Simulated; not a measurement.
## Magnetic state of LiMnN2 from several starts

Aim: find out whether LiMnN2 carries moments, and which collinear order costs least.

Program: an electronic-structure code. Level of theory: PBEsol with U = 4 eV on Mn d; plane-wave spin-polarised DFT, collinear, default PAW files, self-consistent single point. Results are calculated unless marked as measured.

### 1. Set-up

It takes space group I-42d (No. 122, tetragonal). Conventional cell: a = 4.561 Å, b = 4.561 Å, c = 8.392 Å, α = 90.00°, β = 90.00°, γ = 90.00°. Li has 4 N at 2.12 Å nearest. Nearest to Mn lie 4 N at 1.76 Å. Nearest to N lie 2 Mn at 1.76 Å and 2 Li at 2.12 Å. Farther neighbours and most contacts between anions are not listed.

Structure file:

```xyz
8
Lattice="-2.2807 2.2807 4.1961 2.2807 -2.2807 4.1961 2.2807 2.2807 -4.1961" Properties=species:S:1:pos:R:3 pbc="T T T"
Li    2.2807    0.0000    2.0980
Li    0.0000    0.0000    4.1961
Mn    0.0000    2.2807    2.0980
Mn    0.0000    0.0000    0.0000
N     1.4527   -1.1403    5.2451
N     0.8280    3.4210    1.0490
N     1.1403    0.8280   -1.0490
N     1.1403    1.4527    3.1470
```

### 2. Run 1 (ferro ++)

The first start has every moment pointing the same way.

Contents of input.yaml:

```yaml
crystal:
  lattice:
    - [-2.2806903281, 2.2806903281, 4.1960619754]
    - [2.2806903281, -2.2806903281, 4.1960619754]
    - [2.2806903281, 2.2806903281, -4.1960619754]
  atoms:
    - { symbol: Li, position: [0.25, 0.75, 0.5] }
    - { symbol: Li, position: [0.5, 0.5, 0.0] }
    - { symbol: Mn, position: [0.75, 0.25, 0.5], spin: 4.5 }
    - { symbol: Mn, position: [0.0, 0.0, 0.0], spin: 4.5 }
    - { symbol: "N", position: [0.375, 0.943481, 0.068481] }
    - { symbol: "N", position: [0.875, 0.306519, 0.931519] }
    - { symbol: "N", position: [0.056519, 0.125, 0.431519] }
    - { symbol: "N", position: [0.693481, 0.625, 0.568481] }
magnetization:
  spin_polarized: true
kpoints:
  mp_grid: { grid: [8, 8, 8] }
hamiltonian:
  xc: pbesol
  hubbard:
    sites: [{ species: Mn, l: d, u_eff: 4.0 }]
    projectors: ortho-atomic
scf:
  occupations: { method: fermi_dirac, width: 0.1 }
checkpoint:
  write: ground.run
  compress: false
  write_wavefunctions: false
  write_every: 100000
output:
  write_density: true
  write_potential: true
  elf: true
  volumetric_format: npy
```

The run is started by

```
$ dft run input.yaml --threads 4 --pin off --max-ram 8192MiB --backend cpu --events-out ev --progress --plain --runs-dir out
```

Numbers of over 12 decimals in the logs are rounded to 6 here.

The program printed:

```text
Engine: dft, aarch64-unknown-linux-gnu
Pseudopotentials: kind: paw
Pseudopotential: Li, paw, valence charge 3, recommended cutoff 420 eV (normal), Li.paw
Pseudopotential: Mn, paw, valence charge 15, recommended cutoff 420 eV (normal), Mn.paw
Pseudopotential: N, paw, valence charge 5, recommended cutoff 420 eV (normal), N.paw
Functional definition: PBEsol
  exchange = pbesol_x
  correlation = pbesol_c
Crystal: 8 atoms, lattice volume = 87.304 Å³
Basis set: ecut = 420 eV, 1687 PW (Γ)
Bands: 41, of which v1, the nominal top of the filled ones, is band 28 counted from 1 (27 counted from 0)
Symmetry: 8 space group operations
Space group: I-42d (ITA 122), of the structure as read, at distance tolerance 4.4e-5 Å
Magnetic group: BNS 122.333 (UNI 993), of the structure as read, at distance tolerance 4.4e-5 Å
k-points: 59 of 512 (time reversal used)
Non-local potential: Li, projectors of the file, l = 0: 3, l = 1: 2, l = 2: 1
Non-local potential: Mn, projectors of the file, l = 0: 3, l = 1: 2, l = 2: 3, l = 3: 1
Non-local potential: N, projectors of the file, l = 0: 2, l = 1: 2, l = 2: 1
PAW form: soft (Blöchl's): semilocal exchange-correlation on the pseudo side does not see the compensation charge
PAW frozen core: Mn, regenerated for the run's functional, and the local potential with it (the file was generated under x = pbe(κ = 0.804, μ = 0.219515), c = pbe(β = 0.066725))
PAW frozen core: N, regenerated for the run's functional, and the local potential with it (the file was generated under x = pbe(κ = 0.804, μ = 0.219515), c = pbe(β = 0.066725))
PAW one-centre angular grid: Li, 110 points (default); XC on 64 Gauss nodes
PAW one-centre angular grid: Mn, 590 points (default); XC on 64 Gauss nodes
PAW one-centre angular grid: N, 110 points (default); XC on 64 Gauss nodes
Initial density: superposition of atomic densities (chi_scale 0.1, normalization cell, long waves kept (reshape's long-wave potential 0.01 eV rms))
Starting moments: Σ|m| = 9 μB on 2 of 8 sites
Initial wavefunctions: pseudopotential atomic-orbital guess
Functional: x = pbesol(κ = 0.804, μ = 0.123457), c = pbesol(β = 0.046)
SCF iter   1: F=—  HF=-9650.535249 eV  |F-HF|=—  |Δ(HF+E_count)|=         —  Δρ=1.04e-1 (↑4.83e-2 ↓1.04e-1)  dr2=5.48e0  dr2_m=4.13e0  M=4.006 μB ∫|m|=8.233 μB  β_m=0.30  ethr=3.10e-3  ⟨swp⟩=6.7  Hψ=18738  notcnv=0  defer=22
preconditioner: auto → Kerker (q_TF=auto, 2.534 Å⁻¹)  [metal: Δε(μ)=0.006 eV  Ē_g=11.332 eV  σ=0.100 eV  W_gap=0.01  n_scr=22 (ndim 8)  ℏωp=23.8 eV  f_vac=0.000  D(μ)=2.29/eV (n_scr^D=14)]
spin=Collinear: Kerker preconditioning applied to the charge; magnetization (m = ρ↑ − ρ↓) channel mixes plain (no charge-response kernel on spin).
SCF iter   2: F=—  HF=-9651.250951 eV  |F-HF|=—  |Δ(HF+E_count)|=   7.16e-1  Δρ=6.77e-2 (↑5.42e-2 ↓6.77e-2)  dr2=1.82e0  dr2_m=2.67e0  M=4.000 μB ∫|m|=7.911 μB  β_m=0.30  ethr=3.10e-3  ⟨swp⟩=2.1  Hψ=7957  notcnv=0  defer=323
SCF iter   3: F=—  HF=-9651.761221 eV  |F-HF|=—  |Δ(HF+E_count)|=   5.10e-1  Δρ=4.93e-2 (↑4.23e-2 ↓4.93e-2)  dr2=7.43e-1  dr2_m=1.55e0  M=4.000 μB ∫|m|=7.688 μB  β_m=0.30  ethr=3.10e-3  ⟨swp⟩=2.1  Hψ=5767  notcnv=0  defer=323
SCF iter   4: F=—  HF=-9652.067192 eV  |F-HF|=—  |Δ(HF+E_count)|=   3.06e-1  Δρ=3.96e-2 (↑3.96e-2 ↓3.17e-2)  dr2=1.07e-1  dr2_m=9.83e-1  M=4.000 μB ∫|m|=7.473 μB  β_m=0.30  ethr=1.33e-3  ⟨swp⟩=2.5  Hψ=8138  notcnv=0  defer=323
SCF iter   5: F=—  HF=-9652.307931 eV  |F-HF|=—  |Δ(HF+E_count)|=   2.41e-1  Δρ=2.75e-2 (↑2.38e-2 ↓2.75e-2)  dr2=2.39e-2  dr2_m=5.24e-1  M=4.000 μB ∫|m|=7.361 μB  β_m=0.30  ethr=1.91e-4  ⟨swp⟩=2.1  Hψ=8670  notcnv=0  defer=325
SCF iter   6: F=—  HF=-9652.440557 eV  |F-HF|=—  |Δ(HF+E_count)|=   1.33e-1  Δρ=2.09e-2 (↑2.09e-2 ↓2.04e-2)  dr2=4.56e-3  dr2_m=3.40e-1  M=4.000 μB ∫|m|=7.221 μB  β_m=0.30  ethr=4.26e-5  ⟨swp⟩=2.0  Hψ=6856  notcnv=0  defer=325
SCF iter   7: F=—  HF=-9652.523968 eV  |F-HF|=—  |Δ(HF+E_count)|=   8.34e-2  Δρ=1.71e-2 (↑1.55e-2 ↓1.71e-2)  dr2=2.59e-3  dr2_m=2.13e-1  M=4.000 μB ∫|m|=7.107 μB  β_m=0.30  ethr=8.13e-6  ⟨swp⟩=2.0  Hψ=7792  notcnv=0  defer=325
SCF iter   8: F=—  HF=-9652.573619 eV  |F-HF|=—  |Δ(HF+E_count)|=   4.97e-2  Δρ=1.35e-2 (↑1.31e-2 ↓1.35e-2)  dr2=7.60e-4  dr2_m=1.42e-1  M=4.000 μB ∫|m|=7.003 μB  β_m=0.30  ethr=4.62e-6  ⟨swp⟩=2.3  Hψ=7879  notcnv=0  defer=324
Mixer restart at iter 8: flushing history
spin-set hold released at iteration 8 (site moments contracting): the magnetisation degrees of freedom join the quasi-Newton model from the next iteration; the mixer history was flushed
SCF iter   9: F=—  HF=-9652.605427 eV  |F-HF|=—  |Δ(HF+E_count)|=   3.18e-2  Δρ=1.10e-2 (↑1.08e-2 ↓1.10e-2)  dr2=4.95e-4  dr2_m=9.55e-2  M=4.000 μB ∫|m|=6.915 μB  β_m=0.49  ethr=1.36e-6  ⟨swp⟩=2.0  Hψ=7698  notcnv=0  defer=324
[...]
SCF 1 converged in 16 iterations: F = -9652.680003 eV  dr2 = 2.20e-8
  greatest PAW one-centre occupation: 1.000 electrons in one spin orbital (limit 2), on the Mn atom at site 3 (counted from 0), in its partial waves of l = 1
Symmetry: 2 space group operations
k-points: 150 of 512 (time reversal used)
Initial density: read from a saved state, or passed on in memory by an earlier SCF of this step, an earlier step, the calling program or the single point that the run made first
Starting moments: Σ|m| = 9 μB on 2 of 8 sites; this step starts from the density that it was given
[...]
preconditioner: auto → Kerker (q_TF=auto, 2.534 Å⁻¹)  [metal: Δε(μ)=0.003 eV  Ē_g=10.848 eV  σ=0.100 eV  W_gap=0.01  n_scr=22 (ndim 8)  ℏωp=23.8 eV  f_vac=0.004  D(μ)=2.19/eV (n_scr^D=14)]
spin=Collinear: Kerker preconditioning applied to the charge; magnetization (m = ρ↑ − ρ↓) channel mixes plain (no charge-response kernel on spin).
[...]
SCF 2 converged in 6 iterations: F = -9652.680003 eV  dr2 = 9.91e-9
an SCF from another whole filling of 2 corrected shells (6 electrons), with 6 of the crystal's symmetry operations given up (150 k-points in place of 59), reached no lower state that the run goes on to. This is no proof of a minimum. Whole fillings of corrected shells: 1 of 1 tried, 0 with no close
Symmetry: 1 space group operations
k-points: 260 of 512 (time reversal used)
Starting moments: Σ|m| = 10 μB on 2 of 8 sites
[...]
preconditioner: auto → Kerker (q_TF=auto, 2.534 Å⁻¹)  [metal: Δε(μ)=0.051 eV  Ē_g=11.531 eV  σ=0.100 eV  W_gap=0.13  n_scr=22 (ndim 8)  ℏωp=23.8 eV  f_vac=0.000  D(μ)=2.36/eV (n_scr^D=14)]
spin=Collinear: Kerker preconditioning applied to the charge; magnetization (m = ρ↑ − ρ↓) channel mixes plain (no charge-response kernel on spin).
[...]
SCF iter  13: F=—  HF=-9662.299052 eV  |F-HF|=—  |Δ(HF+E_count)|=         —  Δρ=1.71e-1 (↑1.71e-1 ↓1.63e-1)  dr2=8.78e-2  dr2_m=2.22e1  M=0.027 μB ∫|m|=3.795 μB  β_m=1.00  ethr=5.14e-9  ⟨swp⟩=2.2  Hψ=28238  notcnv=0  defer=1060
Mixer restart at iter 13: flushing history
SCF iter  14: F=—  HF=-9652.258982 eV  |F-HF|=—  |Δ(HF+E_count)|=    1.00e1  Δρ=3.16e-2 (↑2.53e-2 ↓3.16e-2)  dr2=2.71e0  dr2_m=1.88e-2  M=0.051 μB ∫|m|=3.627 μB  β_m=0.81  ethr=8.93e-5  ⟨swp⟩=3.8  Hψ=52910  notcnv=0  defer=1060
SCF iter  15: F=—  HF=-9653.929588 eV  |F-HF|=—  |Δ(HF+E_count)|=    1.67e0  Δρ=7.20e-2 (↑7.20e-2 ↓6.81e-2)  dr2=1.60e1  dr2_m=3.58e-2  M=0.300 μB ∫|m|=3.496 μB  β_m=0.51  ethr=8.93e-5  ⟨swp⟩=3.9  Hψ=68538  notcnv=0  defer=1164  recentre
SCF iter  16: F=—  HF=-9652.016230 eV  |F-HF|=—  |Δ(HF+E_count)|=    1.91e0  Δρ=6.38e-3 (↑6.38e-3 ↓3.49e-3)  dr2=2.16e-2  dr2_m=1.53e-2  M=0.086 μB ∫|m|=3.592 μB  β_m=0.63  ethr=8.93e-5  ⟨swp⟩=3.8  Hψ=58776  notcnv=0  defer=888
SCF iter  17: F=—  HF=-9652.027063 eV  |F-HF|=—  |Δ(HF+E_count)|=         —  Δρ=6.46e-3 (↑5.30e-3 ↓6.46e-3)  dr2=9.57e-2  dr2_m=7.30e-3  M=0.119 μB ∫|m|=3.534 μB  ethr=3.86e-5  ⟨swp⟩=2.0  Hψ=43356  notcnv=0  defer=1212
Mixer restart at iter 17: flushing history
SCF iter  18: F=—  HF=-9652.680003 eV  |F-HF|=—  |Δ(HF+E_count)|=         —  Δρ=7.19e-6 (↑7.19e-6 ↓6.43e-6)  dr2=1.47e-7  dr2_m=9.70e-10  M=3.999 μB ∫|m|=6.240 μB  β_m=0.63  ethr=5.14e-9  ⟨swp⟩=4.0  Hψ=48236  notcnv=0  defer=311
SCF iter  19: F=—  HF=-9652.680003 eV  |F-HF|=—  |Δ(HF+E_count)|=   5.63e-8  Δρ=1.09e-5 (↑1.09e-5 ↓7.52e-6)  dr2=2.82e-7  dr2_m=2.87e-9  M=3.999 μB ∫|m|=6.240 μB  β_m=0.63  ethr=2.63e-10  ⟨swp⟩=2.5  Hψ=37115  notcnv=0  defer=311
SCF iter  20: F=-9652.680003 eV  HF=-9652.680003 eV  |F-HF|=1.43e-8  |Δ(HF+E_count)|=   1.74e-8  Δρ=2.46e-6 (↑2.27e-6 ↓2.46e-6)  dr2=2.32e-8  dr2_m=2.69e-10  M=3.999 μB ∫|m|=6.240 μB  ethr=1.79e-10  ⟨swp⟩=6.4  Hψ=74776  notcnv=0
SCF 3 converged in 20 iterations: F = -9652.680003 eV  dr2 = 2.32e-8
  greatest PAW one-centre occupation: 1.000 electrons in one spin orbital (limit 2), on the Mn atom at site 2 (counted from 0), in its partial waves of l = 1
an SCF from ferromagnetic starting moments (0.00, 0.00, 5.00, 5.00, 0.00, 0.00, 0.00, 0.00 Bohr magnetons, atom by atom) closed no lower than the state that the run had reached (-0.00 meV in free energy), which stands; the SCF set out from the atoms and, under a Hubbard term, can stand on another filling of the shells than the run's state, so that by this SCF it is not known whether that order lies lower
SCF converged after 16 iterations
Magnetization: 3.9994 μB (29.9997 up, 26.0003 down)
Absolute magnetization: 6.2405 μB (∫|ρ↑−ρ↓|, with the PAW one-centre terms)
Spin contamination: 0.5693 ħ² per cell (⟨S²⟩ above its minimum at these occupations)
Per-site moments (μB) at R_I (Å): [(-0.000111369, 0.876133), (-0.000111369, 0.876133), (2.066011, 0.724682), (2.066011, 0.724682), (-0.228016, 0.724682), (-0.228016, 0.724682), (-0.228016, 0.724682), (-0.228016, 0.724682)]
Free energy (F): -9652.680003 eV
Harris-Foulkes:  -9652.680003 eV  (|F-HF|=5.05e-9)
Internal energy: -9652.623870 eV  (E = F + TS)
E sigma→0 (E₀):  -9652.651936 eV
Entropy (-TS):   -0.056133 eV (-7.017 meV/atom)
Fermi energy:    7.623948 eV
--- Per-component energies (eV) ---
  E_band       = -876.689004
  E_kinetic    = 1167.980723
  E_local      = -6654.860714  (includes V_loc(G=0)·N_el)
  E_nonlocal   = 593.478544
  E_hartree    = 2659.757011
  E_xc         = -484.919899
  E_vxc        = -621.455147  (∫ρ·V_xc dr)
  E_hubbard    = 7.025079  (on-site DFT+U / exact-exchange correction)
  E_vhub       = -8.162881  (the Hubbard potential's part of the band-sum identity)
  E_paw        = -3057.308043  (= ΣΔE_a)
  E_vpaw       = -673.178410  (= ΣTr[D̂ρ^β])
  E_aug_tail   = 0.000360  (compensation charges beyond the density's cutoff)
  E_ewald      = -3884.228626
  E_core_change = 0.451696  (= ΣΔE_core)
  E_smearing   = -0.056133  (= −TS)
  E_closure    = -0.000000  (closes the sum)
  Σ components = -9652.680003   (vs F -9652.680003, Δ=0.00e0)
--- Band table (eV; the first three rows and the last of 118) ---
  k-point 0 ↑: bands = [... 24 lower, 4.5846, 5.7025, 5.7025, 6.0957, 6.2359, 6.5234, 6.5234, 7.3593, ... 9 higher]
  k-point 1 ↑: bands = [... 24 lower, 4.6962, 5.0220, 5.9268, 6.1123, 6.1980, 6.5619, 7.1927, 7.7639, ... 9 higher]
  k-point 2 ↑: bands = [... 24 lower, 4.5023, 4.9887, 5.4606, 6.1585, 6.6812, 7.0520, 8.1024, 8.2163, ... 9 higher]
  k-point 58 ↓: bands = [... 24 lower, 5.9017, 5.9017, 8.8503, 8.8503, 10.1661, 10.1661, 10.2550, 10.2550, ... 9 higher]
Occupation matrices written to <dir>
```

Run time: 4 min. Hardware: 4 threads of Arm Neoverse V2, shared host; peak memory 2.7 GiB.

Site moment by atom:

```tsv
atom	site moment (μB)
Li1	0.00
Li2	0.00
Mn3	2.07
Mn4	2.07
N5	-0.23
N6	-0.23
N7	-0.23
N8	-0.23
```

The run ends ferromagnetic, with moments up to 2.07 μB.

Spin density in the ac plane of the conventional cell at fractional y = 0.000, with atoms of Li and Mn within 0.2 Å of it.

Values in e/Å³, 24 rows by 14 columns, each cell a mean:
```
3.3 1.4 0.3 0.1 0.0 0.0 0.0 0.0 0.0 0.0 0.0 0.1 0.7 2.4
0.9 0.3 0.1 0.0 0.0 0.0 0.0 0.0 0.0 0.0 0.0 0.0 0.2 0.6
0.1 0.1 0.0 0.0 0.0 0.0 0.0 0.1 0.0 0.0 0.0 0.0 0.0 0.1
0.0 0.0 0.0 0.0 0.0 0.1 0.3 0.4 0.2 0.0 0.0 0.0 0.0 0.0
0.0 0.0 0.0 0.0 0.1 0.4 1.3 1.9 0.7 0.2 0.0 0.0 0.0 0.0
0.0 0.0 0.0 0.0 0.2 1.0 3.3 4.4 1.9 0.4 0.1 0.0 0.0 0.0
0.0 0.0 0.0 0.0 0.1 0.7 2.4 3.3 1.4 0.3 0.1 0.0 0.0 0.0
0.0 0.0 0.0 0.0 0.1 0.2 0.7 0.9 0.4 0.1 0.0 0.0 0.0 0.0
0.0 0.0 0.0 0.0 0.0 0.0 0.1 0.2 0.1 0.0 0.0 0.0 0.0 0.0
0.0 0.0 0.0 0.0 0.0 0.0 0.0 0.0 0.0 0.0 0.0 0.0 0.0 0.0
0.0 0.0 0.0 0.0 0.0 0.0 0.0 0.0 0.0 0.0 0.0 0.0 0.0 0.0
0.0 0.0 0.0 0.0 0.0 0.0 0.0 0.0 0.0 0.0 0.0 0.0 0.0 0.0
0.0 0.0 0.0 0.0 0.0 0.0 0.0 0.0 0.0 0.0 0.0 0.0 0.0 0.0
0.0 0.0 0.0 0.0 0.0 0.0 0.0 0.0 0.0 0.0 0.0 0.0 0.0 0.0
0.0 0.0 0.0 0.0 0.0 0.0 0.0 0.0 0.0 0.0 0.0 0.0 0.0 0.0
0.0 0.0 0.0 0.0 0.0 0.0 0.0 0.0 0.0 0.0 0.0 0.0 0.0 0.0
0.0 0.0 0.0 0.0 0.0 0.0 0.0 0.0 0.0 0.0 0.0 0.0 0.0 0.0
0.0 0.0 0.0 0.0 0.0 0.0 0.0 0.0 0.0 0.0 0.0 0.0 0.0 0.0
0.0 0.0 0.0 0.0 0.0 0.0 0.0 0.0 0.0 0.0 0.0 0.0 0.0 0.0
0.0 0.0 0.0 0.0 0.0 0.0 0.0 0.0 0.0 0.0 0.0 0.0 0.0 0.0
0.1 0.0 0.0 0.0 0.0 0.0 0.0 0.0 0.0 0.0 0.0 0.0 0.0 0.0
0.4 0.2 0.0 0.0 0.0 0.0 0.0 0.0 0.0 0.0 0.0 0.0 0.1 0.3
1.8 0.7 0.2 0.0 0.0 0.0 0.0 0.0 0.0 0.0 0.0 0.1 0.3 1.3
4.5 2.0 0.4 0.1 0.0 0.0 0.0 0.0 0.0 0.0 0.0 0.2 1.0 3.4
```
Columns run along a (4.6 Å), rows up along c (8.4 Å), edges of the conventional cell, whose origin can differ from the input's. Atoms in or near the plane, at fractional coordinates: Li at (0.50, 0.25), Li at (0.00, 0.50), Mn at (0.50, 0.75), Mn at (0.00, 0.00).

Valence density in the ac plane of the conventional cell at fractional y = 0.000, with atoms of Li and Mn within 0.2 Å of it. It is the smooth field of the valence electrons, not physical close to the nuclei.

Ten steps, logarithmic in the rise over the least value, from '0' (0 e/Å³) to '9' (24 e/Å³), each cell a mean:
```
97421000011258
64322100112235
22222211122222
11222234322211
00112478632110
00012699841100
00012589741000
00011356421000
00011122211000
00001111111000
42000000000003
75000000000026
64000000000015
20000000000001
00000000000000
00000000000000
00000044200000
00000267400000
00000156400000
00000012000000
11110000000111
43110000001123
86310000001247
98410000001269
```
Columns run along a (4.6 Å), rows up along c (8.4 Å), edges of the conventional cell, whose origin can differ from the input's. Atoms in or near the plane, at fractional coordinates: Li at (0.50, 0.25), Li at (0.00, 0.50), Mn at (0.50, 0.75), Mn at (0.00, 0.00).

ELF in the ac plane of the conventional cell at fractional y = 0.000, with atoms of Li and Mn within 0.2 Å of it. It is the smooth field of the valence electrons, not physical close to the nuclei.

Ten even steps from '0' (0.01) to '9' (0.98), each cell a mean:
```
86223200133247
43355411255424
12566411357631
13565322246641
02443356423431
00121588631210
00111478621100
00121244312210
00243211234310
00244311234300
62023210122104
96000000000029
95000000000018
20010000001001
00121000012100
00111000001100
00000056200000
00000299600000
00110178401110
12342012113321
12344100024421
22233100023212
64111000011136
87311000011158
```
Columns run along a (4.6 Å), rows up along c (8.4 Å), edges of the conventional cell, whose origin can differ from the input's. Atoms in or near the plane, at fractional coordinates: Li at (0.50, 0.25), Li at (0.00, 0.50), Mn at (0.50, 0.75), Mn at (0.00, 0.00).

[end of part 1 of 2]

[Logs and program files are shortened in this print: banners, set-up blocks, solver, clock and traceback lines can be left out without a mark of their own.]

[Logs are printed without paths, hosts, clocks, repeated set-up lines and the standing remarks that a program may print on its own settings, such as how far it seeks lower states.]

[Hosts, paths, dates, database ids (printed as entryN), source tags and the programs' standing remarks are cut or masked in the printed files.]

[Where a cell is said to come from a database of computed structures, the database is the Materials Project.]
